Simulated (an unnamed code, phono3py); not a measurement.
# Scattering channels in MgO (Periclase, Fm-3m), one at a time, part 2 of 3

Aim: with force constants in hand, see how mesh, solver, isotopes and boundaries change the conductivity of MgO (Periclase).

Measurements to reproduce:
- thermal conductivity 60 W/m/K near room temperature (given in “Combining the AFLOW GIBBS and Elastic Libraries to efficiently and robustly screen thermo-mechanical properties of solids”, 2017, arXiv:1611.05714)
- thermal conductivity 60 W/m/K near room temperature (given in “Predicting the lattice thermal conductivity of solids by solving the Boltzmann transport equation: AFLOW - AAPL an automated, accurate and efficient framework”, 2017, arXiv:1611.05481)

The unnamed code and phono3py 4.10.0; DFT LDA, scalar-relativistic, plane waves, PAW; PAW set soft_1 (the session's first sound run).

So far, κ at 300 K (W/m/K): step 3 (relaxation-time solution) 62.4; step 5 (isotopes none) 75.2.

The database entry behind the starting cell differs from later determinations by our own check (about 0.1 % long), so it need not match the best structure at ambient conditions.

## Step 6: Another q-mesh, third order supercell 4×4×4, supercell 4×4×4

Level of this step: DFT LDA, scalar-relativistic, plane waves, PAW; PAW set soft_1; phono3py on the unnamed code's force constants (phono3py).

The q-mesh of the transport sums changes, with the same scattering terms.

Contents of phono3py.yaml:

```yaml
phono3py:
  version: "4.10.0"
  frequency_unit_conversion_factor: 15.633302
  symmetry_tolerance: 1.00000e-05

physical_unit:
  atomic_mass: "AMU"
  length: "angstrom"

space_group:
  type: "Fm-3m"
  number: 225
  Hall_symbol: "-F 4 2 3"

primitive_matrix:
- [  1.000000000000000,  0.000000000000000,  0.000000000000000 ]
- [  0.000000000000000,  1.000000000000000,  0.000000000000000 ]
- [  0.000000000000000,  0.000000000000000,  1.000000000000000 ]

supercell_matrix:
- [   4,   0,   0 ]
- [   0,   4,   0 ]
- [   0,   0,   4 ]

# [primitive_cell block left out]
unit_cell:
  lattice:
  - [     0.000000000000000,     2.080323008100000,     2.080323008100000 ] # a
  - [     2.080323008100000,     0.000000000000000,     2.080323008100000 ] # b
  - [     2.080323008100000,     2.080323008100000,     0.000000000000000 ] # c
  points:
  - symbol: Mg # 1
    coordinates: [  0.000000000000000,  0.000000000000000,  0.000000000000000 ]
    mass: 24.305000
    reduced_to: 1
  - symbol: O # 2
    coordinates: [  0.500000000000000,  0.500000000000000,  0.500000000000000 ]
    mass: 15.999000
    reduced_to: 2

# [supercell block left out]
phonon_supercell_matrix:
- [   4,   0,   0 ]
- [   0,   4,   0 ]
- [   0,   0,   4 ]

# [phonon_primitive_cell block left out]
# [phonon_supercell block left out]
nac:
  born_effective_charge:
  - # 1 (Mg)
    - [  1.968099259339330,  0.000000000000000,  0.000000000000000 ]
    - [  0.000000000000000,  1.968099259339330,  0.000000000000000 ]
    - [  0.000000000000000,  0.000000000000000,  1.968099259339330 ]
  - # 2 (O)
    - [ -1.968099259339330,  0.000000000000000,  0.000000000000000 ]
    - [  0.000000000000000, -1.968099259339330,  0.000000000000000 ]
    - [  0.000000000000000,  0.000000000000000, -1.968099259339330 ]
  dielectric_constant:
    - [  3.181286149622061,  0.000000000000000,  0.000000000000000 ]
    - [  0.000000000000000,  3.181286149622060,  0.000000000000000 ]
    - [  0.000000000000000,  0.000000000000000,  3.181286149622061 ]
  unit_conversion_factor: 14.399645
```

On the command line:

```bash
> phono3py phono3py.yaml --mesh 5 5 5 --br --isotope --ts 100 300 600
```

What it wrote:

```text
[banner, memory and clock lines left out]
Rust backend (phonors) using rayon (8 threads).
Running in phono3py.load mode.
Spglib version 2.8.0
----------------------------- General settings -----------------------------
Run mode: conductivity-RTA
HDF5 data compression filter: gzip
Crystal structure was read from "phono3py.yaml".
Supercell (dim): [4 4 4]
Phonon supercell (dim-fc2): [4 4 4]
Primitive matrix:
  [1. 0. 0.]
  [0. 1. 0.]
  [0. 0. 1.]
Spacegroup: Fm-3m (225)
Use -v option to watch primitive cell, unit cell, and supercell structures.
NAC parameters were read from "phono3py.yaml".
fc3 was read from "fc3.hdf5".
fc2 was read from "fc2.hdf5".
----------------------------- Force constants ------------------------------
Max drift of fc3: -0.00000700 (xzx) -0.00000700 (xzx) -0.00000700 (xxz)
Max drift of fc2: 0.00001600 (xx) 0.00001600 (xx)
--------------------------- Calculation settings ---------------------------
Non-analytical term correction (NAC): True
NAC unit conversion factor:  14.39964
BZ integration: Tetrahedron-method
Temperature:  100.0  300.0  600.0
Cutoff frequency: 0.01
Mesh sampling: [ 5 5 5 ]
Generating grid system ... [ 5 5 5 ]
fc3-r2q-transformation over three atoms: True
========================== Warning ==========================
 Phonon frequency of band index 1 at Gamma is calculated to be 0.013488.
 But this frequency is forced to be zero.
========================== Warning ==========================
 Phonon frequency of band index 2 at Gamma is calculated to be 0.013488.
 But this frequency is forced to be zero.
========================== Warning ==========================
 Phonon frequency of band index 3 at Gamma is calculated to be 0.013488.
 But this frequency is forced to be zero.
--------------------------- Phonon calculations ----------------------------
  PRB 50, 13035(R) (1994), PRB 55, 10355 (1997)
  G-cutoff distance: 1.58, Number of G-points: 307, Lambda: 0.29
Running harmonic phonon calculations...
-------------------- Lattice thermal conductivity (RTA) --------------------
Running heat capacity calculations...
Running velocity calculations...
Running isotope scattering calculations with tetrahedron method...
======================= Grid point 0 (1/10) =======================
q-point: ( 0.00  0.00  0.00)
Boundary mean free path (millimeter): 1000.000
Mass variance parameters: 7.40e-04 3.36e-05
Number of triplets: 10
Frequency     group velocity (x, y, z)     |gv|
   0.013   (   0.000    0.000    0.000)    0.000
   0.013   (   0.000    0.000    0.000)    0.000
   0.013   (   0.000    0.000    0.000)    0.000
  12.205   (   0.000    0.000    0.000)    0.000
  12.205   (   0.000    0.000    0.000)    0.000
  12.205   (   0.000    0.000    0.000)    0.000
======================= Grid point 1 (2/10) =======================
q-point: ( 0.20  0.00  0.00)
Boundary mean free path (millimeter): 1000.000
Mass variance parameters: 7.40e-04 3.36e-05
Number of triplets: 19
Frequency     group velocity (x, y, z)     |gv|
   4.640   ( -28.053   28.053   28.053)   48.590
   4.640   ( -28.053   28.053   28.053)   48.590
   8.076   ( -51.535   51.535   51.535)   89.261
  12.005   (   2.628   -2.628   -2.628)    4.552
  12.005   (   2.628   -2.628   -2.628)    4.552
  20.767   (   9.037   -9.037   -9.037)   15.653
[7 grid points left out]
======================= Grid point 40 (10/10) =======================
q-point: ( 0.60  0.40  0.20)
Boundary mean free path (millimeter): 1000.000
Mass variance parameters: 7.40e-04 3.36e-05
Number of triplets: 39
Frequency     group velocity (x, y, z)     |gv|
   9.586   (   0.000    6.533   23.103)   24.009
  10.461   (  -0.000   29.402   12.435)   31.924
  12.469   (  -0.000   -2.631   -0.782)    2.744
  13.005   (   0.000   -8.737   10.028)   13.300
  14.496   (  -0.000   18.349    7.609)   19.864
  16.095   (   0.000  -15.376  -19.991)   25.220
=================== End of collection of collisions ===================
----------- Thermal conductivity (W/m-k) with tetrahedron method -----------
#  T(K)        xx         yy         zz         yz         xz         xy
  100.0      90.324     90.324     90.324      0.000     -0.000     -0.000
  300.0      64.943     64.943     64.943      0.000     -0.000     -0.000
  600.0      39.127     39.127     39.127      0.000     -0.000     -0.000

Thermal conductivity related properties were written into
"kappa-m555.hdf5".
Summary of calculation was written in "phono3py.yaml".
```

Elapsed: 1.1 s, on 8 threads of Intel Xeon 6975P-C (Granite Rapids), shared host; peak memory 0.09 GiB; 1.3 s of CPU time.

This step gave:

```
κ at 300 K            : 64.94 W/m/K
κ xx, yy, zz at 300 K : 64.94, 64.94, 64.94 W/m/K
```

W/m/K. Kappa, by row:

```csv
T (K),xx,yy,zz,yz,xz,xy
100,90.32,90.32,90.32,0,0,0
300,64.94,64.94,64.94,0,0,0
600,39.13,39.13,39.13,0,0,0
```

κ at 300 K goes from 62.4 in the base run to 64.9 W/(m K).

## Step 7: Another q-mesh, third order supercell 4×4×4, supercell 4×4×4 (run 2)

The q-mesh of the transport sums changes, with the same scattering terms.

phono3py.yaml is that of step 6.

On the command line:

```bash
> phono3py phono3py.yaml --mesh 9 9 9 --br --isotope --ts 100 300 600
```

What it wrote:

```text
[banner, memory and clock lines left out]
Rust backend (phonors) using rayon (8 threads).
Running in phono3py.load mode.
Spglib version 2.8.0
----------------------------- General settings -----------------------------
Run mode: conductivity-RTA
HDF5 data compression filter: gzip
Crystal structure was read from "phono3py.yaml".
Supercell (dim): [4 4 4]
Phonon supercell (dim-fc2): [4 4 4]
Primitive matrix:
  [1. 0. 0.]
  [0. 1. 0.]
  [0. 0. 1.]
Spacegroup: Fm-3m (225)
Use -v option to watch primitive cell, unit cell, and supercell structures.
[...]
14.830   (  -0.000   19.669    4.466)   20.170
  15.585   (  -0.000  -17.658  -11.648)   21.154
=================== End of collection of collisions ===================
----------- Thermal conductivity (W/m-k) with tetrahedron method -----------
#  T(K)        xx         yy         zz         yz         xz         xy
  100.0     179.497    179.497    179.497      0.000      0.000     -0.000
  300.0      56.285     56.285     56.285      0.000      0.000     -0.000
  600.0      31.638     31.638     31.638      0.000     -0.000     -0.000

Thermal conductivity related properties were written into
"kappa-m999.hdf5".
Summary of calculation was written in "phono3py.yaml".
```

Run time: 2.6 s. Hardware: 8 threads; peak memory 0.09 GiB; 10 s of CPU time.

W/m/K. Kappa, by row:

| T (K) | xx | yy | zz | yz | xz | xy |
| --- | --- | --- | --- | --- | --- | --- |
| 100 | 179.5 | 179.5 | 179.5 | 0 | 0 | 0 |
| 300 | 56.28 | 56.28 | 56.28 | 0 | 0 | 0 |
| 600 | 31.64 | 31.64 | 31.64 | 0 | 0 | 0 |

κ at 300 K goes from 62.4 in the base run to 56.3 W/(m K).

## Step 8: Another q-mesh, third order supercell 4×4×4, supercell 4×4×4 (run 3)

The q-mesh of the transport sums changes, with the same scattering terms.

phono3py.yaml is that of step 7.

On the command line:

```bash
> phono3py phono3py.yaml --mesh 13 13 13 --br --isotope --ts 100 300 600
```

What it wrote:

```text
[banner, memory and clock lines left out]
Rust backend (phonors) using rayon (8 threads).
Running in phono3py.load mode.
Spglib version 2.8.0
----------------------------- General settings -----------------------------
Run mode: conductivity-RTA
HDF5 data compression filter: gzip
Crystal structure was read from "phono3py.yaml".
Supercell (dim): [4 4 4]
Phonon supercell (dim-fc2): [4 4 4]
Primitive matrix:
  [1. 0. 0.]
  [0. 1. 0.]
  [0. 0. 1.]
Spacegroup: Fm-3m (225)
Use -v option to watch primitive cell, unit cell, and supercell structures.
[...]
14.942   (  -0.000   19.953    3.141)   20.198
  15.427   (  -0.000  -18.665   -8.787)   20.630
=================== End of collection of collisions ===================
----------- Thermal conductivity (W/m-k) with tetrahedron method -----------
#  T(K)        xx         yy         zz         yz         xz         xy
  100.0     234.863    234.863    234.863      0.000      0.000     -0.000
  300.0      59.567     59.567     59.567      0.000      0.000     -0.000
  600.0      32.521     32.521     32.521      0.000      0.000     -0.000

Thermal conductivity related properties were written into
"kappa-m131313.hdf5".
Summary of calculation was written in "phono3py.yaml".
```

The job ended after 9.7 s (8 threads; peak memory 0.09 GiB; 67 s of CPU time).

W/m/K. Kappa, by row:

```csv
T (K),xx,yy,zz,yz,xz,xy
100,234.9,234.9,234.9,0,0,0
300,59.57,59.57,59.57,0,0,0
600,32.52,32.52,32.52,0,0,0
```

κ at 300 K goes from 62.4 in the base run to 59.6 W/(m K).

## Step 9: Another q-mesh, third order supercell 4×4×4, supercell 4×4×4 (run 4)

The q-mesh of the transport sums changes, with the same scattering terms.

phono3py.yaml is that of step 8.

On the command line:

```bash
> phono3py phono3py.yaml --mesh 17 17 17 --br --isotope --ts 100 300 600
```

What it wrote:

```text
[banner, memory and clock lines left out]
Rust backend (phonors) using rayon (8 threads).
Running in phono3py.load mode.
Spglib version 2.8.0
----------------------------- General settings -----------------------------
Run mode: conductivity-RTA
HDF5 data compression filter: gzip
Crystal structure was read from "phono3py.yaml".
Supercell (dim): [4 4 4]
Phonon supercell (dim-fc2): [4 4 4]
Primitive matrix:
  [1. 0. 0.]
  [0. 1. 0.]
  [0. 0. 1.]
Spacegroup: Fm-3m (225)
Use -v option to watch primitive cell, unit cell, and supercell structures.
[...]
14.998   (  -0.000   20.052    2.420)   20.197
  15.351   (  -0.000  -19.173   -7.110)   20.449
=================== End of collection of collisions ===================
----------- Thermal conductivity (W/m-k) with tetrahedron method -----------
#  T(K)        xx         yy         zz         yz         xz         xy
  100.0     263.823    263.823    263.823      0.000      0.000     -0.000
  300.0      61.657     61.657     61.657      0.000      0.000     -0.000
  600.0      33.198     33.198     33.198      0.000      0.000     -0.000

Thermal conductivity related properties were written into
"kappa-m171717.hdf5".
Summary of calculation was written in "phono3py.yaml".
```

It took 40 s on 8 threads; peak memory 0.09 GiB.

κ at 300 K goes from 62.4 in the base run to 61.7 W/(m K).

## Step 10: Another q-mesh, third order supercell 4×4×4, supercell 4×4×4 (run 5)

The q-mesh of the transport sums changes, with the same scattering terms.

phono3py.yaml is that of step 9.

On the command line:

```bash
> phono3py phono3py.yaml --mesh 23 23 23 --br --isotope --ts 100 300 600
```

What it wrote:

```text
[banner, memory and clock lines left out]
Rust backend (phonors) using rayon (8 threads).
Running in phono3py.load mode.
Spglib version 2.8.0
----------------------------- General settings -----------------------------
Run mode: conductivity-RTA
HDF5 data compression filter: gzip
Crystal structure was read from "phono3py.yaml".
Supercell (dim): [4 4 4]
Phonon supercell (dim-fc2): [4 4 4]
Primitive matrix:
  [1. 0. 0.]
  [0. 1. 0.]
  [0. 0. 1.]
Spacegroup: Fm-3m (225)
Use -v option to watch primitive cell, unit cell, and supercell structures.
[...]
15.087   (  -6.391   19.631    0.000)   20.645
  15.253   (   1.860  -19.967   -0.000)   20.054
=================== End of collection of collisions ===================
----------- Thermal conductivity (W/m-k) with tetrahedron method -----------
#  T(K)        xx         yy         zz         yz         xz         xy
  100.0     285.272    285.272    285.272      0.000      0.000     -0.000
  300.0      62.670     62.670     62.670      0.000      0.000     -0.000
  600.0      33.540     33.540     33.540      0.000      0.000     -0.000

Thermal conductivity related properties were written into
"kappa-m232323.hdf5".
Summary of calculation was written in "phono3py.yaml".
```

Elapsed: 4.4 min, on 8 threads; peak memory 0.1 GiB.

W/m/K. Kappa, by row:

| T (K) | xx | yy | zz | yz | xz | xy |
| --- | --- | --- | --- | --- | --- | --- |
| 100 | 285.3 | 285.3 | 285.3 | 0 | 0 | 0 |
| 300 | 62.67 | 62.67 | 62.67 | 0 | 0 | 0 |
| 600 | 33.54 | 33.54 | 33.54 | 0 | 0 | 0 |

κ at 300 K goes from 62.4 in the base run to 62.7 W/(m K).

## Step 11: Mesh convergence

This step: DFT LDA, scalar-relativistic, plane waves, PAW; PAW set soft_1 (phono3py 4.10.0).

Series, by row:

| mesh points along each axis | kappa at 100 K (W/m/K) | kappa at 300 K (W/m/K) | kappa at 600 K (W/m/K) | seconds |
| --- | --- | --- | --- | --- |
| 5 | 90.32 | 64.94 | 39.13 | 1.06 |
| 9 | 179.5 | 56.28 | 31.64 | 2.64 |
| 13 | 234.9 | 59.57 | 32.52 | 9.67 |
| 17 | 263.8 | 61.66 | 33.2 | 40.1 |
| 23 | 285.3 | 62.67 | 33.54 | 265.2 |

[end of part 2 of 3]

[Logs are printed without paths, hosts, clocks, repeated set-up lines and the standing remarks that a program may print on its own settings, such as how far it seeks lower states.]

[Hosts, paths, dates, database ids (printed as entryN), source tags and the programs' standing remarks are cut or masked in the printed files.]

[A step with changed settings may run another functional than the one named; its input shows which.]

[Pressures of single members of a volume series are the stress at the run's cutoff; with an incomplete basis they can lie off −dE/dV of the same runs, and they are not shown converged.]
